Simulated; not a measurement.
## The vacancy V_Zn in ZnSe (F-43m) at charge −2

Aim: the structure, spin and electronic states of V_Zn in ZnSe (F-43m) with charge −2. The model is a cell of 54 host atoms with 1 Zn taken out.

Calculated with an electronic-structure code; plane-wave PAW DFT, r2SCAN and PBEsol; relaxation and single points of a defect supercell at fixed charge in a uniform background.

## (1) The starting structure

The cell holds 53 atoms: 26 Zn and 27 Se. Cell: a = 12.017 Å, b = 12.017 Å, c = 12.017 Å, α = 60.0°, β = 60.0°, γ = 60.0°. It derives from ZnSe (space group F-43m). Nearest the centre at fractional (0.333, 0.667, 0.667): Se30 at 2.45 Å, Se34 at 2.45 Å, Se35 at 2.45 Å, Se18 at 2.45 Å, Zn50 at 4.01 Å, Zn46 at 4.01 Å, Zn52 at 4.01 Å, Zn29 at 4.01 Å. The cell carries charge −2.

The host's dielectric constants go in as inputs: 7.48 for the electrons alone, 10.54 with the ions, computed on the host (DFPT, PBEsol, on the r2SCAN cell), and a cell off the functional's own equilibrium shifts the ionic part.

The cell's shortest repeat is 12.0 Å.

## (2) Relaxation, r2SCAN

Each atom starts 0.05 Å or so off its site in a random direction: a symmetric start keeps its symmetry, and would miss off-centre moves and Jahn–Teller distortions. Forces are taken at one point at (¼, ¼, ¼). The cell holds 2 electrons more than the neutral one, with a uniform background that keeps it neutral on the whole.

Input file qm2.relax/input.yaml:

```yaml
crystal:
  lattice:
    - [0.0, 8.4973275, 8.4973275]
    - [8.4973275, 0.0, 8.4973275]
    - [8.4973275, 8.4973275, 0.0]
  atoms:
    - { symbol: Zn, position: [0.0, 0.0, 0.0] }
    - { symbol: Se, position: [0.08333333, 0.08333333, 0.08333333] }
    - { symbol: Zn, position: [0.0, 0.0, 0.33333333] }
    - { symbol: Se, position: [0.08333333, 0.08333333, 0.41666667] }
    - { symbol: Zn, position: [0.0, 0.0, 0.66666667] }
    - { symbol: Se, position: [0.08333333, 0.08333333, 0.75] }
    - { symbol: Zn, position: [0.0, 0.33333333, 0.0] }
    - { symbol: Se, position: [0.08333333, 0.41666667, 0.08333333] }
    - { symbol: Zn, position: [0.0, 0.33333333, 0.33333333] }
    - { symbol: Se, position: [0.08333333, 0.41666667, 0.41666667] }
    - { symbol: Zn, position: [0.0, 0.33333333, 0.66666667] }
    - { symbol: Se, position: [0.08333333, 0.41666667, 0.75] }
    - { symbol: Zn, position: [0.0, 0.66666667, 0.0] }
    - { symbol: Se, position: [0.08333333, 0.75, 0.08333333] }
    - { symbol: Zn, position: [0.0, 0.66666667, 0.33333333] }
    - { symbol: Se, position: [0.08333333, 0.75, 0.41666667] }
    - { symbol: Zn, position: [0.0, 0.66666667, 0.66666667] }
    - { symbol: Se, position: [0.08333333, 0.75, 0.75] }
    - { symbol: Zn, position: [0.33333333, 0.0, 0.0] }
    - { symbol: Se, position: [0.41666667, 0.08333333, 0.08333333] }
    - { symbol: Zn, position: [0.33333333, 0.0, 0.33333333] }
    - { symbol: Se, position: [0.41666667, 0.08333333, 0.41666667] }
    - { symbol: Zn, position: [0.33333333, 0.0, 0.66666667] }
    - { symbol: Se, position: [0.41666667, 0.08333333, 0.75] }
    - { symbol: Zn, position: [0.33333333, 0.33333333, 0.0] }
    - { symbol: Se, position: [0.41666667, 0.41666667, 0.08333333] }
    - { symbol: Zn, position: [0.33333333, 0.33333333, 0.33333333] }
    - { symbol: Se, position: [0.41666667, 0.41666667, 0.41666667] }
    - { symbol: Zn, position: [0.33333333, 0.33333333, 0.66666667] }
    - { symbol: Se, position: [0.41666667, 0.41666667, 0.75] }
    - { symbol: Zn, position: [0.33333333, 0.66666667, 0.0] }
    - { symbol: Se, position: [0.41666667, 0.75, 0.08333333] }
    - { symbol: Zn, position: [0.33333333, 0.66666667, 0.33333333] }
    - { symbol: Se, position: [0.41666667, 0.75, 0.41666667] }
    - { symbol: Se, position: [0.41666667, 0.75, 0.75] }
    - { symbol: Zn, position: [0.66666667, 0.0, 0.0] }
    - { symbol: Se, position: [0.75, 0.08333333, 0.08333333] }
    - { symbol: Zn, position: [0.66666667, 0.0, 0.33333333] }
    - { symbol: Se, position: [0.75, 0.08333333, 0.41666667] }
    - { symbol: Zn, position: [0.66666667, 0.0, 0.66666667] }
    - { symbol: Se, position: [0.75, 0.08333333, 0.75] }
    - { symbol: Zn, position: [0.66666667, 0.33333333, 0.0] }
    - { symbol: Se, position: [0.75, 0.41666667, 0.08333333] }
    - { symbol: Zn, position: [0.66666667, 0.33333333, 0.33333333] }
    - { symbol: Se, position: [0.75, 0.41666667, 0.41666667] }
    - { symbol: Zn, position: [0.66666667, 0.33333333, 0.66666667] }
    - { symbol: Se, position: [0.75, 0.41666667, 0.75] }
    - { symbol: Zn, position: [0.66666667, 0.66666667, 0.0] }
    - { symbol: Se, position: [0.75, 0.75, 0.08333333] }
    - { symbol: Zn, position: [0.66666667, 0.66666667, 0.33333333] }
    - { symbol: Se, position: [0.75, 0.75, 0.41666667] }
    - { symbol: Zn, position: [0.66666667, 0.66666667, 0.66666667] }
    - { symbol: Se, position: [0.75, 0.75, 0.75] }
  host:
    repeats: [3, 3, 3]
    atoms:
      - { symbol: Zn, position: [0.0, 0.0, 0.0] }
      - { symbol: Se, position: [0.25, 0.25, 0.25] }
total_charge: -2
basis:
  ecutwfc: 500
  xc_grid: 2
hamiltonian:
  xc: r2scan
  pseudopotentials: { kind: paw, paw: { folder: soft_1 } }
kpoints:
  mp_grid: { grid: [1, 1, 1], shift: [0.25, 0.25, 0.25] }
scf:
  occupations: { method: fixed }
  max_iter: 100
output:
  forces: true
  charged_corrections:
    epsilon: 7.48
    static_epsilon: 10.54
    defect_position: [0.333333, 0.666667, 0.666667]
relax:
  f_tol: 0.02
  max_steps: 80
  random_displacement: { amplitude: 0.05, seed: 4557 }
checkpoint:
  write: "../qm2.relax.run"
  compress: false
  write_wavefunctions: true
  write_every: 100000
```

Command:

```bash
> dft run input.yaml --threads 6 --pin off --max-ram 37683MiB --backend cuda --events-out ev --progress --plain --runs-dir out
```

Numbers of over 12 decimals in the logs are rounded to 6 here.

The log of the run:

```text
[... repeated set-up lines and file paths are left out, and long positions are rounded to six places ...]
Engine: dft, x86_64-unknown-linux-gnu
Pseudopotentials: kind: paw
Pseudopotential: Zn, paw, valence charge 12, recommended cutoff 500 eV (meta_gga), soft_1/Zn.paw
Pseudopotential: Se, paw, valence charge 16, recommended cutoff 500 eV (meta_gga), soft_1/Se.paw
Functional definition: r2SCAN
  parameter k0 = 0.174
  parameter k1 = 0.065
  parameter a1 = 4.9479
  exchange = r2scan_x(k0 = k0, k1 = k1, a1 = a1)
  correlation = r2scan_c
device memory: the entry about to start is reckoned to put 6.6 GiB on a device that reports 70.2 GiB free
GPU FFT provider: cuFFT
GPU libraries: cuBLAS 13.8.2, cuFFT 12.4.0, cuSOLVER 12.3.4
Crystal: 53 atoms, lattice volume = 1227.092 Å³
Basis set: ecut = 500 eV, 30923 PW (Γ), exchange–correlation on 180×180×180 points (8 copies of the dense FFT grid, shifted against one another)
Bands: 448, of which v1, the nominal top of the filled ones, is band 373 counted from 1 (372 counted from 0)
Symmetry: 1 space group operations
k-points: 1
Non-local potential: Zn, projectors of the file, l = 0: 2, l = 1: 2, l = 2: 3, l = 3: 1
Non-local potential: Se, projectors of the file, l = 0: 2, l = 1: 2, l = 2: 3, l = 3: 1
PAW form: soft (Blöchl's): semilocal exchange-correlation on the pseudo side does not see the compensation charge
PAW frozen core: Zn, regenerated for the run's functional (the file was generated under x = pbe(κ = 0.804, μ = 0.219515), c = pbe(β = 0.066725))
PAW frozen core: Se, regenerated for the run's functional (the file was generated under x = pbe(κ = 0.804, μ = 0.219515), c = pbe(β = 0.066725))
PAW one-centre angular grid: Zn, 590 points (default); XC on 160 Gauss nodes
PAW one-centre angular grid: Se, 590 points (default); XC on 160 Gauss nodes
Initial density: superposition of atomic densities (chi_scale 0.1, normalization cell, long waves kept (reshape's long-wave potential 0.19 eV rms))
Initial wavefunctions: pseudopotential atomic-orbital guess
GPU buffer pool allocated for 729000 grid points (all kernels)
GPU transforms: local potential and band sums: pruned to the plane-wave sphere, on 90×90×90
Functional: x = r2scan, c = r2scan; τ floored in thin density (d = 2e-4 eV/Å³)
SCF iter   1: F=—  HF=-234409.978338 eV  |F-HF|=—  |Δ(HF+E_count)|=         —  Δρ=6.51e-2  dr2=2.97e1  dr2_τ=1.66e-1  ethr=3.10e-3  ⟨swp⟩=4.0  Hψ=1498  notcnv=0  defer=67
preconditioner: auto → Resta (q_TF=auto, 2.511 Å⁻¹)  ε∞=4.4  [insulator: Δε(μ)=1.914 eV  Ē_g=12.602 eV  n_scr=330 (ndim 8)  ℏωp=23.1 eV  f_vac=0.062  ε∞_Penn≈4.4]
SCF iter   2: F=—  HF=-234404.183835 eV  |F-HF|=—  |Δ(HF+E_count)|=    5.79e0  Δρ=2.11e-2  dr2=3.61e0  dr2_τ=5.17e-2  ethr=3.10e-3  ⟨swp⟩=2.0  Hψ=715  notcnv=0  defer=70
SCF iter   3: F=—  HF=-234403.318313 eV  |F-HF|=—  |Δ(HF+E_count)|=   8.66e-1  Δρ=1.39e-2  dr2=1.54e0  dr2_τ=1.15e-2  ethr=4.84e-4  ⟨swp⟩=2.0  Hψ=596  notcnv=0  defer=69
SCF iter   4: F=—  HF=-234403.179352 eV  |F-HF|=—  |Δ(HF+E_count)|=   1.39e-1  Δρ=4.11e-3  dr2=1.50e-1  dr2_τ=1.24e-3  ethr=2.06e-4  ⟨swp⟩=2.0  Hψ=715  notcnv=0  defer=72
SCF iter   5: F=—  HF=-234403.211507 eV  |F-HF|=—  |Δ(HF+E_count)|=   3.22e-2  Δρ=1.02e-3  dr2=9.02e-3  dr2_τ=1.60e-4  ethr=2.01e-5  ⟨swp⟩=3.0  Hψ=612  notcnv=0  defer=73
SCF iter   6: F=—  HF=-234403.213032 eV  |F-HF|=—  |Δ(HF+E_count)|=   1.52e-3  Δρ=5.57e-4  dr2=2.38e-3  dr2_τ=2.34e-5  ethr=1.21e-6  ⟨swp⟩=2.0  Hψ=747  notcnv=0  defer=73
SCF iter   7: F=—  HF=-234403.213200 eV  |F-HF|=—  |Δ(HF+E_count)|=   1.68e-4  Δρ=2.89e-4  dr2=6.94e-4  dr2_τ=7.64e-6  ethr=3.18e-7  ⟨swp⟩=2.0  Hψ=590  notcnv=0  defer=73
SCF iter   8: F=—  HF=-234403.213105 eV  |F-HF|=—  |Δ(HF+E_count)|=   9.44e-5  Δρ=7.08e-5  dr2=4.37e-5  dr2_τ=6.80e-7  ethr=9.30e-8  ⟨swp⟩=2.0  Hψ=592  notcnv=0  defer=73
SCF iter   9: F=-234403.213121 eV  HF=-234403.213122 eV  |F-HF|=8.64e-7  |Δ(HF+E_count)|=   1.62e-5  Δρ=3.75e-5  dr2=9.00e-6  dr2_τ=1.08e-7  ethr=1.34e-9  ⟨swp⟩=4.0  Hψ=1571  notcnv=0
SCF 1 converged in 9 iterations: F = -234403.213121 eV  dr2 = 9.00e-6
  greatest PAW one-centre occupation: 1.000 electrons in one spin orbital (limit 2), on the Se atom at site 33 (counted from 0), in its partial waves of l = 2
relax step   1: F+E_penalty+E_count = -234403.21312084 eV  Δ(F+E_penalty+E_count) = +0.000e0 eV  max|allowed force component| = 8.607e-1 eV/Å  Δτ_max = 0.0000 Å  (9 SCF iters, dr2 threshold 1.00e-5 eV, accepted)
[... the SCF cycles and remarks between the steps are left out from here to the last step ...]
relax step   2: F+E_penalty+E_count = -234404.09237727 eV  Δ(F+E_penalty+E_count) = -8.793e-1 eV  max|allowed force component| = 3.290e-1 eV/Å  Δτ_max = 0.1986 Å  (8 SCF iters, dr2 threshold 4.63e-5 eV, accepted)
relax step   3: F+E_penalty+E_count = -234404.22102315 eV  Δ(F+E_penalty+E_count) = -1.286e-1 eV  max|allowed force component| = 9.539e-2 eV/Å  Δτ_max = 0.1301 Å  (8 SCF iters, dr2 threshold 6.76e-6 eV, accepted)
relax step   4: F+E_penalty+E_count = -234404.22641956 eV  Δ(F+E_penalty+E_count) = -5.396e-3 eV  max|allowed force component| = 5.269e-2 eV/Å  Δτ_max = 0.0457 Å  (8 SCF iters, dr2 threshold 7.65e-7 eV, accepted)
SCF iter   1: F=—  HF=-234404.212318 eV  |F-HF|=—  |Δ(HF+E_count)|=         —  Δρ=1.02e-3  dr2=8.68e-3  dr2_τ=1.59e-2  ethr=1.08e-5  ⟨swp⟩=6.0  Hψ=1016  notcnv=0  defer=73
SCF iter   2: F=—  HF=-234404.228129 eV  |F-HF|=—  |Δ(HF+E_count)|=   1.58e-2  Δρ=5.02e-4  dr2=1.34e-3  dr2_τ=2.93e-5  ethr=1.16e-6  ⟨swp⟩=3.0  Hψ=740  notcnv=0  defer=73
SCF iter   3: F=—  HF=-234404.229636 eV  |F-HF|=—  |Δ(HF+E_count)|=   1.51e-3  Δρ=1.49e-4  dr2=1.51e-4  dr2_τ=4.02e-6  ethr=1.79e-7  ⟨swp⟩=2.0  Hψ=730  notcnv=0  defer=73
SCF iter   4: F=—  HF=-234404.228376 eV  |F-HF|=—  |Δ(HF+E_count)|=   1.26e-3  Δρ=6.77e-5  dr2=3.90e-5  dr2_τ=4.43e-7  ethr=2.03e-8  ⟨swp⟩=2.0  Hψ=729  notcnv=0  defer=67
SCF iter   5: F=—  HF=-234404.230173 eV  |F-HF|=—  |Δ(HF+E_count)|=   1.80e-3  Δρ=3.43e-5  dr2=1.18e-5  dr2_τ=1.78e-7  ethr=5.22e-9  ⟨swp⟩=2.0  Hψ=729  notcnv=0  defer=67
SCF iter   6: F=—  HF=-234404.230170 eV  |F-HF|=—  |Δ(HF+E_count)|=   2.73e-6  Δρ=9.21e-6  dr2=1.72e-6  dr2_τ=1.24e-8  ethr=1.58e-9  ⟨swp⟩=2.0  Hψ=593  notcnv=0  defer=67
SCF iter   7: F=—  HF=-234404.230170 eV  |F-HF|=—  |Δ(HF+E_count)|=   2.73e-7  Δρ=5.04e-6  dr2=4.20e-7  dr2_τ=3.75e-9  ethr=2.31e-10  ⟨swp⟩=2.0  Hψ=729  notcnv=0  defer=67
SCF iter   8: F=-234404.230170 eV  HF=-234404.230170 eV  |F-HF|=6.58e-9  |Δ(HF+E_count)|=   5.89e-8  Δρ=9.22e-7  dr2=1.09e-8  dr2_τ=1.40e-10  ethr=1.34e-11  ⟨swp⟩=2.0  Hψ=1554  notcnv=0
SCF 5 converged in 8 iterations: F = -234404.230170 eV  dr2 = 1.09e-8
relax step   5: F+E_penalty+E_count = -234404.23017029 eV  Δ(F+E_penalty+E_count) = -3.751e-3 eV  max|allowed force component| = 5.996e-3 eV/Å  Δτ_max = 0.0130 Å  (8 SCF iters, accepted)
NSCF: frozen V_eff on 1 k-points
the search or the solves at the SCF's close seem to have found levels that the self-consistency loop had missed (the run counts 2). By its estimate they hold under 1e-12 electrons; where the run keeps them, the occupations were computed again with them
iter 1 solved again at ethr=1.49e-12 eV; its pass at ethr=3.10e-3 eV (dr2=1.11e-8 eV) is discarded
SCF iter   1: F=—  HF=-234404.230170 eV  |F-HF|=—  |Δ(HF+E_count)|=         —  Δρ=9.24e-7  dr2=1.09e-8  dr2_τ=1.43e-10  ethr=1.49e-12  ⟨swp⟩=2.0  Hψ=1497  notcnv=0
SCF iter   2: F=-234404.230170 eV  HF=-234404.230170 eV  |F-HF|=2.47e-9  |Δ(HF+E_count)|=   6.17e-9  Δρ=6.33e-7  dr2=5.17e-9  dr2_τ=4.08e-11  ethr=1.46e-12  ⟨swp⟩=3.0  Hψ=1198  notcnv=0
SCF 6 converged in 2 iterations: F = -234404.230170 eV  dr2 = 5.17e-9
NSCF: frozen V_eff on 1 k-points
the band table was solved once a step of the walk had ended and its energy, with any forces and stress, was formed, with the checks that follow a solve (1568 applications of the Hamiltonian). They found nothing against the state; [...]
SCF converged after 2 iterations
Free energy (F): -234404.230170 eV
Harris-Foulkes:  -234404.230170 eV  (|F-HF|=2.47e-9)
Internal energy: -234404.230170 eV  (E = F + TS)
E sigma→0 (E₀):  -234404.230170 eV
Fermi energy:    6.232404 eV
--- Per-component energies (eV) ---
  E_band       = -11059.760677
  E_kinetic    = 6823.539930
  E_local      = -129644.650517  (includes V_loc(G=0)·N_el)
  E_nonlocal   = 11941.050153
  E_hartree    = 60181.006288
  E_xc         = -4014.091153
  E_vxc        = -3977.681540  (∫ρ·V_xc dr)
  E_paw        = -107661.244555  (= ΣΔE_a)
  E_vpaw       = -16762.476869  (= ΣTr[D̂ρ^β])
  E_aug_tail   = 0.001796  (compensation charges beyond the density's cutoff)
  E_vtau       = 198.443088  (kinetic-family band-sum trace: ∫τ·v_τ [+ j·A + Jᵃ·Aᵃ] dr)
  E_ewald      = -71977.445554
  E_core_change = -52.396559  (= ΣΔE_core)
  E_smearing   = -0.000000  (= −TS)
  E_closure    = 0.000000  (closes the sum)
  E_deformation_potential = -24.125852  (in the stress; not in F)
  Σ components = -234404.230170   (vs F -234404.230170, Δ=0.00e0)
--- Forces (eV/Å), atoms counted from 1 ---
  atom   1  Zn    -0.00096025    -0.00097913     0.00173700
  atom   2  Se    -0.00158631     0.00035935     0.00063904
  [... 14 atoms left out ...]
  atom  17  Zn    -0.00017399     0.00134879     0.00044092
  atom  18  Se    -0.00597901    -0.00167109     0.00264341
  [... 10 atoms left out ...]
  atom  29  Zn    -0.00092834     0.00250808    -0.00140048
  atom  30  Se    -0.00152137    -0.00299753    -0.00059022
  [... 2 atoms left out ...]
  atom  33  Zn    -0.00069889    -0.00182236     0.00166570
  atom  34  Se     0.00070735    -0.00234789    -0.00387449
  atom  35  Se    -0.00079775    -0.00180648    -0.00286074
  [... 10 atoms left out ...]
  atom  46  Zn     0.00059984     0.00087619     0.00053131
  [... 3 atoms left out ...]
  atom  50  Zn    -0.00013358     0.00239580    -0.00009107
  [... 1 atom left out ...]
  atom  52  Zn     0.00149501     0.00317775     0.00216462
  [... 1 atom left out ...]
  max |Σ_I F_I| component: 2.22e-4 eV/Å
--- Charged-cell corrections in eV (Makov–Payne, q = -2.000 e, ε = 10.540) ---
  F (periodic)     = -234404.230170  (uncorrected; the corrections below are reported, never added to it)
  E_corr1          = +0.737149  (monopole, q²α_M/2εL)
  F Makov-Payne    = -234403.493022  (F + E_corr1; no measured alignment; for a localised charge, not one spread in a band: unchecked)
  no potential alignment in this run, which stands beside a crystal: run the host's input off dft write-host-input, and read the two finished runs by dft place-levels (neither reads a slab, a wire or a sheet, whose cell leaves a vacuum)
--- Band table (eV) ---
  k-point 0: bands = ["-41.6171", "-41.6138", "-41.6137", "-41.6136", [... 440 left out ...] "14.1226", "14.1230", "14.2000", "14.3098"]
--- Relaxed structure (5 steps of the walk, 5 accepted, 0 SCFs on fresh bases) ---
  F+E_penalty+E_count = -234404.23017029 eV   max|allowed force component| = 5.996e-3 eV/Å
  atoms:
    - { symbol: Zn, position: [0.001888, -0.001778, -0.001636] }
    - { symbol: Se, position: [0.083706, 0.082671, 0.082718] }
    [... 14 atoms left out ...]
    - { symbol: Zn, position: [0.001430, 0.671447, 0.671443] }
    - { symbol: Se, position: [0.093853, 0.746589, 0.746644] }
    [... 10 atoms left out ...]
    - { symbol: Zn, position: [0.338995, 0.334079, 0.671404] }
    - { symbol: Se, position: [0.414264, 0.426380, 0.746607] }
    [... 2 atoms left out ...]
    - { symbol: Zn, position: [0.339022, 0.671396, 0.334097] }
    - { symbol: Se, position: [0.414298, 0.746614, 0.426366] }
    - { symbol: Se, position: [0.410777, 0.743305, 0.743280] }
    [... 10 atoms left out ...]
    - { symbol: Zn, position: [0.657190, 0.334119, 0.671196] }
    [... 3 atoms left out ...]
    - { symbol: Zn, position: [0.657203, 0.671200, 0.334124] }
    [... 1 atom left out ...]
    - { symbol: Zn, position: [0.654061, 0.670882, 0.670933] }
    [... 1 atom left out ...]
```

Run time: 11 s. Hardware: 1 × NVIDIA H100 80GB HBM3 with 6 threads of AMD EPYC 7R13 (Zen 3), shared host; peak memory 2.3 GiB; 15 s of CPU time.

The steps of the relaxation:

| step | energy less that of the first step (eV) | largest force component (eV/Å) |
| --- | --- | --- |
| 1 | 0.0000 | 0.8607 |
| 2 | -0.8793 | 0.3290 |
| 3 | -1.0079 | 0.0954 |
| 4 | -1.0133 | 0.0527 |
| 5 | -1.0170 | 0.0060 |

The atoms that moved most (Å, from the sites as typed, ahead of the random displacement, the mean shift of all atoms taken out):

| atom | dx | dy | dz | length |
| --- | --- | --- | --- | --- |
| Se35 | -0.105 | -0.106 | -0.106 | 0.183 |
| Zn52 | 0.081 | -0.070 | -0.070 | 0.128 |
| Zn31 | -0.069 | -0.069 | 0.082 | 0.127 |
| Zn23 | -0.068 | 0.081 | -0.069 | 0.126 |
| Zn33 | 0.056 | 0.056 | 0.090 | 0.119 |
| Zn29 | 0.055 | 0.089 | 0.055 | 0.119 |
| Zn17 | 0.090 | 0.054 | 0.054 | 0.118 |
| Se30 | 0.063 | -0.048 | 0.063 | 0.101 |

The largest force component ends at 0.0060 eV/Å, within the tolerance of 0.02 eV/Å. The energy fell by 1.02 eV, counted from the randomly displaced start.

The atoms nearest to the centre after the run:

| atom | distance (Å) |
| --- | --- |
| Se35 | 2.264 |
| Se18 | 2.350 |
| Se30 | 2.358 |
| Se34 | 2.358 |
| Zn31 | 3.902 |
| Zn23 | 3.902 |
| Zn52 | 3.906 |
| Zn17 | 3.932 |
| Zn5 | 3.932 |
| Zn13 | 3.932 |
| Zn33 | 3.935 |
| Zn29 | 3.935 |
| Zn25 | 3.938 |
| Zn21 | 3.939 |
| Zn46 | 3.945 |
| Zn50 | 3.945 |

[end of part 1 of 2]

[Logs are printed without paths, hosts, clocks, repeated set-up lines and the standing remarks that a program may print on its own settings, such as how far it seeks lower states.]

[Hosts, paths, dates, database ids (printed as entryN), source tags and the programs' standing remarks are cut or masked in the printed files.]

[A defect's name tells the site on which it was built; relaxed atoms can leave that site.]

[For some hosts the program warned that the k-mesh of the response run may be too coarse for force constants and the static dielectric constant; such warnings are not shown here.]
